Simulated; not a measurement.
# AlCo (Pm-3m): in-plane stress against strain, fitted and tested on a withheld row

System: AlCo (Pm-3m), 1 Al and 1 Co in the cell. From the study “AlCo (Pm-3m) under biaxial strain in the (001) plane”.

Method: DFT LDA, scalar-relativistic, plane waves, PAW; PAW set soft_1. Settings shared by all rows: cutoff 420 eV. The runs are without spin polarisation, although Co often carries a moment. The PAW files were made for PBE; the program adapts parts of them to the functional of the run, but their partial waves stay those of PBE, an approximation that was not tested in this session. Only the zone centre was solved, so an instability at another wavevector cannot show here.

Stress is positive in compression; energies are extrapolated to zero smearing, and E0 is that at rest; the edges not held and the atoms are relaxed in each cell; all runs use 16×16×16 k points and Methfessel-Paxton smearing of 0.2 eV.

Computed values, one withheld:

```csv
strain (%),in-plane stress (GPa)
-4,?
-3,9.72
-2,6.46
-1,3.26
0,0.00
1,-3.52
2,-7.00
3,-10.28
4,-13.35
```

**Question.** What in-plane stress should the row at strain = -4 % hold? Fit a suitable law to the other rows.

**Law.** Hooke's law makes the stress proportional to the strain at first, and higher-order elasticity bends the line, so a cubic is fitted; stress is positive in compression. In symbols, σ = c0 + c1 x + c2 x² + c3 x³, x in %, with in-plane stress in GPa.

**Fit.** Least squares on 8 rows gives c0 = -0.11076, c1 = -3.4233, c2 = -0.019827 and c3 = 0.011591.

```
strain (%)  computed      fit  computed − fit
        -3      9.72    9.668           0.052
        -2      6.46    6.564          -0.104
        -1      3.26    3.281          -0.021
         0      0.00   -0.111           0.111
         1     -3.52   -3.542           0.022
         2     -7.00   -6.944          -0.056
         3    -10.28  -10.246          -0.034
         4    -13.35  -13.379           0.029
```

The slope at zero strain gives a biaxial modulus of −100 c1 = 342 GPa in the (001) plane.

**Prediction.** At strain = -4 % the law predicts 12.523 GPa. The computed value is 13.03 GPa, 0.507 above the prediction (4.0 % of it). The row lies beyond the fitted rows, so this is an extrapolation. The miss is 8 times the rms residual of the fit, 0.063.

So the prediction fails: the law follows the fitted rows but not this one.

Wall times in the study that this comes from, which may hold more runs than are used here (LDA, AlCo, 2 atoms, cutoff 420 eV), all on 4 threads of AMD EPYC (Zen 3), shared host:

| run | k-mesh | runs | wall time |
| --- | --- | --- | --- |
| cell relaxation | 14×14×14 | 1 | 10 s |
| cell relaxation | 16×16×16 | 9 | 14 to 69 s each |
| DFPT phonons | 16×16×16 | 9 | 34 s to 1.9 min each |

[Logs are printed without paths, hosts, clocks, repeated set-up lines and the standing remarks that a program may print on its own settings, such as how far it seeks lower states.]

[Hosts, paths, dates, database ids (printed as entryN), source tags and the programs' standing remarks are cut or masked in the printed files.]
